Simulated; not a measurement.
# Optical response of a layer of MnH2O2 (model structure), part 2 of 2

A sheet has no bulk dielectric constant, so the results for MnH2O2 (model structure) are given per area. The cell was made here by substitution or stacking, whether or not such a phase is known.

DFT, PBE+U, plane-wave PAW, default files, scalar-relativistic, independent-particle optical response without local fields.

So far: The structure; Relaxation.

## Step 3: Ground state and bands

First the ground state: is it a metal or has it a gap?

This step: DFT, PBE+U, plane-wave PAW, default files, scalar-relativistic, ground state.

The cell differs from the one that the last finished run ended in (c 31.711 → 19.070 Å).

input.yaml

```yaml
crystal:
  lattice:
    - [3.3903245684, 9.85044e-05, 0.0]
    - [1.6952475969, 2.936057948, 0.0]
    - [0.0, 0.0, 19.07]
  atoms:
    - { symbol: Mn, position: [0.3333, 0.3333, 0.5], spin: 4.0 }
    - { symbol: O, position: [-2.66132e-05, -2.66132e-05, 0.5560137069] }
    - { symbol: O, position: [0.6666266132, 0.6666266132, 0.4439862931] }
    - { symbol: H, position: [0.9999685207, 0.9999685207, 0.6067094346] }
    - { symbol: H, position: [0.6666314793, 0.6666314793, 0.3932905654] }
magnetization:
  spin_polarized: true
kpoints:
  mp_grid: { grid: [9, 9, 1] }
  band_path:
    path:
      - [0.0, 0.0, 0.0]
      - [0.33332215, -0.33332215, 0.0]
      - [0.66667785, 0.33332215, 0.0]
      - [0.5, 0.5, 0.0]
      - [0.0, 0.0, 0.0]
    npoints: 15
scf:
  occupations: { method: fermi_dirac, width: 0.05 }
  n_extra_bands: 9
hamiltonian:
  xc: pbe
  pseudopotentials: { kind: paw }
  hubbard: [{ species: Mn, l: d, u_eff: 3.9 }]
output:
  forces: true
  stress: true
  populations: true
  write_bands: true
```

Launch:

```
$ dft run input.yaml --threads 4 --pin off --max-ram 8192MiB --backend cpu --events-out ev --progress --plain --runs-dir out
```

Numbers of over 12 decimals in the logs are rounded to 6 here.

The program printed:

```text
[...]
Crystal: 5 atoms, lattice volume = 189.823 Å³
Basis set: ecut = 420 eV, 3723 PW (Γ), exchange–correlation on 48×48×256 points (8 copies of the dense FFT grid, shifted against one another)
Bands: 24, of which v1, the nominal top of the filled ones, is band 15 counted from 1 (14 counted from 0)
Symmetry: 4 space group operations
[...]
k-points: 25 of 81
[...]
Starting moments: Σ|m| = 4 μB on 1 of 5 sites
[...]
SCF iter   1: F=—  HF=-5068.305137 eV  |F-HF|=—  |Δ(HF+E_count)|=         —  Δρ=5.02e-2 (↑5.02e-2 ↓4.35e-2)  dr2=1.22e1  dr2_m=1.31e0  M=5.000 μB ∫|m|=5.000 μB  β_m=1.00  ethr=3.10e-3  ⟨swp⟩=7.1  Hψ=6364  notcnv=0  defer=2
[...]
SCF iter  13: F=-5065.388471 eV  HF=-5065.388471 eV  |F-HF|=9.82e-11  |Δ(HF+E_count)|=   3.80e-7  Δρ=6.79e-7 (↑6.79e-7 ↓5.10e-7)  dr2=4.63e-10  dr2_m=4.29e-10  M=5.000 μB ∫|m|=5.000 μB  ethr=3.45e-10  ⟨swp⟩=4.2  Hψ=4883  notcnv=0
SCF 1 converged in 13 iterations: F = -5065.388471 eV  dr2 = 4.63e-10
[...]
NSCF: frozen V_eff on 61 k-points
SCF converged after 13 iterations
Magnetization: 5.0000 μB (17.0000 up, 12.0000 down)
Absolute magnetization: 5.0002 μB (∫|ρ↑−ρ↓|, with the PAW one-centre terms)
[...]
Per-site moments (μB) at R_I (Å): [(4.313577, 0.919816), (0.024089, 0.398792), (0.024089, 0.398792), (0.00307312, 0.398792), (0.00307312, 0.398792)]
Free energy (F): -5065.388471 eV
[...]
Internal energy: -5065.388471 eV  (E = F + TS)
E sigma→0 (E₀):  -5065.388471 eV
Entropy (-TS):   -0.000000 eV (-0.000 meV/atom)
Fermi energy:    -0.186151 eV
[...]
--- Forces (eV/Å), atoms counted from 1 ---
  atom   1  Mn     0.00000000     0.00000000     0.00000000
  atom   2  O     -0.00003138    -0.00001812     0.00160952
  atom   3  O      0.00003138     0.00001812    -0.00160952
  atom   4  H     -0.00001177    -0.00000680    -0.00092866
  atom   5  H      0.00001177     0.00000680     0.00092866
  max |Σ_I F_I| component: 2.17e-19 eV/Å
--- Stress (GPa, compression-positive) ---
        0.012477      -0.000489      -0.000098
       -0.000489       0.013041      -0.000057
       -0.000098      -0.000057       0.001047
  P = ⅓ Tr σ = 0.0089 GPa (0.089 kbar)
--- Band table (eV; the first three rows and the last of 50) ---
  k-point 0 ↑: bands = [... 11 lower, -4.2770, -4.0221, -3.0135, -3.0133, -0.9971, -0.9971, 0.5403, 1.1983, ... 5 higher]
  k-point 1 ↑: bands = [... 11 lower, -4.3784, -4.0780, -3.1526, -2.9644, -1.2895, -1.0492, 0.8816, 1.4384, ... 5 higher]
  k-point 2 ↑: bands = [... 11 lower, -4.5323, -4.1659, -3.3086, -2.9764, -1.8854, -1.1340, 1.6894, 2.0595, ... 5 higher]
  k-point 24 ↓: bands = [... 11 lower, -3.5239, 3.4892, 4.1471, 4.2936, 4.3843, 4.6328, 5.0767, 5.3594, ... 5 higher]
Occupation matrices written to <dir>
--- Löwdin populations: 5 sites ---
  site symbol       q [e]    m [muB]
     0     Mn     13.6441     4.7961
     1      O      6.9462     0.0806
     2      O      6.9462     0.0806
     3      H      0.6190     0.0079
     4      H      0.6190     0.0079
  spilling = 0.007777 (of n_electrons = 29.000000)
```

Wall time 6.1 s (4 threads of Intel Xeon Platinum 8488C (Sapphire Rapids), shared host); peak memory 0.74 GiB.

Reading the cycles: dr2 is the Hartree energy of the density residual (eV), the measure of convergence; HF is the Harris–Foulkes estimate of the energy, which meets the free energy F at convergence.

Numbers from this step:

```
free energy            : -5065.3885 eV
Fermi energy           : -0.1862 eV
gap by band count      : 1.537 eV
magnetization          : 5.000 μB
absolute magnetization : 5.000 μB
site moments           : 4.314, 0.02409, 0.02409, 0.003073, 0.003073 μB
electrons              : 29
symmetry operations    : 4
gap on the path        : 1.537 eV
```

There is a gap, 1.54 eV on the path, so no carriers' term is needed.

Both spins together. Electronic bands along the path, in eV, zero at the Fermi level; v1 is the highest filled band, c1 the lowest empty one:

| point | v4 | v3 | v2 | v1 | c1 | c2 | c3 | c4 |
| --- | --- | --- | --- | --- | --- | --- | --- | --- |
| Γ | -2.70 | -2.70 | -0.81 | -0.81 | 0.73 | 1.00 | 1.38 | 1.50 |
| 0.47 of the way | -3.04 | -2.80 | -1.68 | -1.22 | 2.33 | 2.43 | 2.55 | 2.60 |
| X | -3.51 | -3.50 | -1.78 | -1.78 | 4.09 | 4.25 | 4.25 | 4.83 |
| 0.47 of the way | -3.39 | -3.29 | -2.37 | -0.94 | 3.57 | 4.36 | 4.49 | 4.49 |
| A1 | -3.51 | -3.50 | -1.78 | -1.78 | 4.09 | 4.25 | 4.25 | 4.83 |
| 0.47 of the way | -3.40 | -3.33 | -2.08 | -1.34 | 3.82 | 4.29 | 4.39 | 4.68 |
| Y | -3.40 | -3.29 | -2.38 | -0.93 | 3.57 | 4.36 | 4.48 | 4.48 |
| 0.53 of the way | -2.95 | -2.80 | -1.76 | -0.95 | 1.97 | 2.12 | 2.28 | 2.33 |
| Γ | -2.70 | -2.70 | -0.81 | -0.81 | 0.73 | 1.00 | 1.38 | 1.50 |

## Step 4: Spectrum

The spectrum is a sum over vertical transitions between filled and empty bands at the fixed density, so many empty bands are needed.

This step: DFT, PBE+U, plane-wave PAW, default files, scalar-relativistic, independent-particle optical response without local fields.

input.yaml, the sections that differ from step 3:

```yaml
kpoints:
  mp_grid: { grid: [9, 9, 1] }
scf:
  occupations: { method: gaussian, width: 0.02 }
output:
  optics:
    e_range: [0, 20]
    de: 0.05
    sigma: 0.1
    nscf_kmesh: { grid: [12, 12, 1] }
    bands: { spectra_wanted_up_to: 20 }
# crystal, magnetization, hamiltonian: as in step 3
```

The program printed:

```text
[...]
Crystal: 5 atoms, lattice volume = 189.823 Å³
Basis set: ecut = 420 eV, 3723 PW (Γ)
Bands: 22, of which v1, the nominal top of the filled ones, is band 15 counted from 1 (14 counted from 0)
Symmetry: 4 space group operations
[...]
k-points: 25 of 81
[...]
Starting moments: Σ|m| = 4 μB on 1 of 5 sites
[...]
SCF iter   1: F=—  HF=-5068.305402 eV  |F-HF|=—  |Δ(HF+E_count)|=         —  Δρ=5.02e-2 (↑5.02e-2 ↓4.35e-2)  dr2=1.22e1  dr2_m=1.31e0  M=5.000 μB ∫|m|=5.000 μB  β_m=1.00  ethr=3.10e-3  ⟨swp⟩=7.6  Hψ=5956  notcnv=0
[...]
SCF iter  15: F=-5065.388544 eV  HF=-5065.388544 eV  |F-HF|=6.37e-12  |Δ(HF+E_count)|=  1.10e-10  Δρ=4.33e-8 (↑4.33e-8 ↓4.04e-8)  dr2=7.71e-13  dr2_m=2.68e-12  M=5.000 μB ∫|m|=5.000 μB  ethr=1.00e-12  ⟨swp⟩=11.1  Hψ=5029  notcnv=0
SCF 1 converged in 15 iterations: F = -5065.388544 eV  dr2 = 7.71e-13
[...]
output.optics: what the bands over the 82 summed would add to eps1, eps2 and the energy-loss function is held between a lower and an upper bound (7 Lanczos steps). eps1, eps2 and their loss function (loss_summed_bands) are given on every row as the summed bands alone make them. Along an axis, on a row where the two bounds hold the loss function to about 1 % of the greater of itself and 0.5 % of |1/eps|, its cell (loss_completed) is given, with the completed eps1 and eps2 that it is formed of (a cell that is left empty reads nan in the table and null in the record). The two bounds hold it so along every axis on all 401 rows up to 20.000 eV. [rest of the remark cut]
SCF converged after 15 iterations
Magnetization: 5.0000 μB (17.0000 up, 12.0000 down)
Absolute magnetization: 5.0002 μB (∫|ρ↑−ρ↓|, with the PAW one-centre terms)
[...]
Per-site moments (μB) at R_I (Å): [(4.313580, 0.919816), (0.024089, 0.398792), (0.024089, 0.398792), (0.00307248, 0.398792), (0.00307248, 0.398792)]
Free energy (F): -5065.388544 eV
[...]
Internal energy: -5065.388544 eV  (E = F + TS)
E sigma→0 (E₀):  -5065.388544 eV
Fermi energy:    -0.228070 eV
[...]
--- Band table (eV; the first three rows and the last of 50) ---
  k-point 0 ↑: bands = [... 11 lower, -4.2770, -4.0221, -3.0135, -3.0133, -0.9972, -0.9971, 0.5408, 1.1999, ... 3 higher]
  k-point 1 ↑: bands = [... 11 lower, -4.3784, -4.0781, -3.1526, -2.9644, -1.2895, -1.0492, 0.8822, 1.4401, ... 3 higher]
  k-point 2 ↑: bands = [... 11 lower, -4.5323, -4.1659, -3.3086, -2.9764, -1.8854, -1.1340, 1.6903, 2.0611, ... 3 higher]
  k-point 24 ↓: bands = [... 11 lower, -3.5239, 3.4892, 4.1472, 4.2937, 4.3844, 4.6330, 5.0771, 5.3599, ... 3 higher]
Occupation matrices written to <dir>
```

It took 36 s on 4 threads; peak memory 1.9 GiB; 2.3 min of CPU time.

This step gave:

```
site moments                                          : 4.314, 0.02409, 0.02409, 0.003072, 0.003072 μB
static polarisability along x                         : 0.8886 Å
onset (0.5 % absorbance, or the direct gap if higher) : 3.488 eV
strongest absorbance peak                             : 13.21 eV
peak absorbance                                       : 7.796 %
least direct gap on the mesh                          : 1.538 eV
bands summed                                          : 82
spectra valid up to                                   : 25.87 eV
program's estimate of the k-sum error in Im epsilon   : 0.11 %
electrons in the f-sum                                : 13.66
```

The absorbance of the free sheet, E ∥ x or y has structure finer than the step of the table below, so its rows give means over 0.5 eV, whole bins alone (the curve runs from 0 to 20 eV). Peaks (eV: height): 8.25: 5.65, 8.70: 6.00, 12.00: 6.80, 13.20: 7.79, 17.90: 5.19.

Table of absorbance of the free sheet, E ∥ x or y by photon energy; means over each step:

| photon energy (eV) | absorbance of the free sheet, E ∥ x or y (%) |
| --- | --- |
| 1.0 | 0 |
| 1.5 | 0.0119 |
| 2.0 | 0.130 |
| 2.5 | 0.419 |
| 3.0 | 0.342 |
| 3.5 | 0.739 |
| 4.0 | 1.45 |
| 4.5 | 1.15 |
| 5.0 | 1.05 |
| 5.5 | 1.40 |
| 6.0 | 1.48 |
| 6.5 | 2.59 |
| 7.0 | 3.73 |
| 7.5 | 4.18 |
| 8.0 | 5.17 |
| 8.5 | 4.96 |
| 9.0 | 5.46 |
| 9.5 | 3.56 |
| 10.0 | 3.58 |
| 10.5 | 3.41 |
| 11.0 | 4.81 |
| 11.5 | 5.43 |
| 12.0 | 6.61 |
| 12.5 | 6.40 |
| 13.0 | 5.99 |
| 13.5 | 6.25 |
| 14.0 | 5.85 |
| 14.5 | 6.16 |
| 15.0 | 5.45 |
| 15.5 | 5.48 |
| 16.0 | 4.50 |
| 16.5 | 4.36 |
| 17.0 | 4.06 |
| 17.5 | 4.39 |
| 18.0 | 4.60 |
| 18.5 | 4.47 |
| 19.0 | 4.18 |
| 19.5 | 3.70 |

The Im polarisability per area, E ∥ x or y has structure finer than the step of the table below, so its rows give means over 0.5 eV, whole bins alone (the curve runs from 0 to 20 eV). Peaks (eV: height): 2.30: 0.313, 3.80: 0.660, 6.85: 0.988, 8.20: 1.15, 8.70: 1.15, 11.80: 0.963, 13.20: 1.01.

The Im polarisability per area, E ∥ x or y by photon energy; means over each step:

photon energy (eV), Im polarisability per area, E ∥ x or y (Å) and a bar:
```
      1.0       0.00 
      1.5       0.01 
      2.0       0.10 ###
      2.5       0.27 #######
      3.0       0.18 #####
      3.5       0.33 #########
      4.0       0.58 ################
      4.5       0.41 ###########
      5.0       0.33 #########
      5.5       0.41 ###########
      6.0       0.39 ###########
      6.5       0.64 ##################
      7.0       0.87 ########################
      7.5       0.91 ##########################
      8.0       1.07 ##############################
      8.5       0.97 ###########################
      9.0       1.01 ############################
      9.5       0.61 #################
     10.0       0.58 ################
     10.5       0.53 ###############
     11.0       0.72 ####################
     11.5       0.78 ######################
     12.0       0.93 ##########################
     12.5       0.86 ########################
     13.0       0.77 ######################
     13.5       0.78 ######################
     14.0       0.70 ####################
     14.5       0.71 ####################
     15.0       0.60 #################
     15.5       0.59 ################
     16.0       0.46 #############
     16.5       0.43 ############
     17.0       0.39 ###########
     17.5       0.41 ############
     18.0       0.42 ############
     18.5       0.40 ###########
     19.0       0.36 ##########
     19.5       0.31 #########
```

Re polarisability per area, E ∥ x or y against photon energy:

photon energy (eV), Re polarisability per area, E ∥ x or y (Å) and a bar from the least value:
```
        0       0.89 ##########################
        1       0.92 ##########################
        2       1.07 ##############################
        3       0.96 ###########################
        4       0.86 #########################
        5       0.87 #########################
        6       0.95 ###########################
        7       0.84 #########################
        8       0.66 ####################
        9       0.19 #########
       10       0.22 ##########
       11       0.44 ###############
       12       0.20 #########
       13       0.17 ########
       14      -0.02 ####
       15      -0.10 ##
       16      -0.19 
       17      -0.09 ##
       18      -0.18 
       19      -0.16 #
       20      -0.11 ##
```

## Step 5: What came out

- gap on the path: 1.54 eV
- static polarisability along x: 0.889 Å
- onset (0.5 % absorbance, or the direct gap if higher): 3.49 eV
- strongest absorbance peak: 13.2 eV
- peak absorbance: 7.80 %

**Reading.** At this level (PBE+U, independent particles) the MnH2O2 sheet has a static in-plane polarisability of 0.89 Å and absorbs 0.4 % of green light at normal incidence. The absorbance passes 0.5 % only at 3.49 eV, 1.95 eV above the least direct gap: the lowest transitions are weak or forbidden for this polarisation, or few states take part. In the base run the highest peak of the absorbance is 7.8 % of normally incident light, at 13.21 eV (E ∥ x, up to 20 eV). Excitons and phonon-assisted transitions are missing, and so are local fields. In the base run ε includes the program's bounded estimate of what the bands above those summed add. The magnetic state comes from one start and need not be the lowest. In the base run the cell is 19.1 Å high, and the in-plane polarisability is (ε − 1) times that height over 4π; a run in another cell uses its own height.

[Logs are printed without paths, hosts, clocks, repeated set-up lines and the standing remarks that a program may print on its own settings, such as how far it seeks lower states.]

[Hosts, paths, dates, database ids (printed as entryN), source tags and the programs' standing remarks are cut or masked in the printed files.]
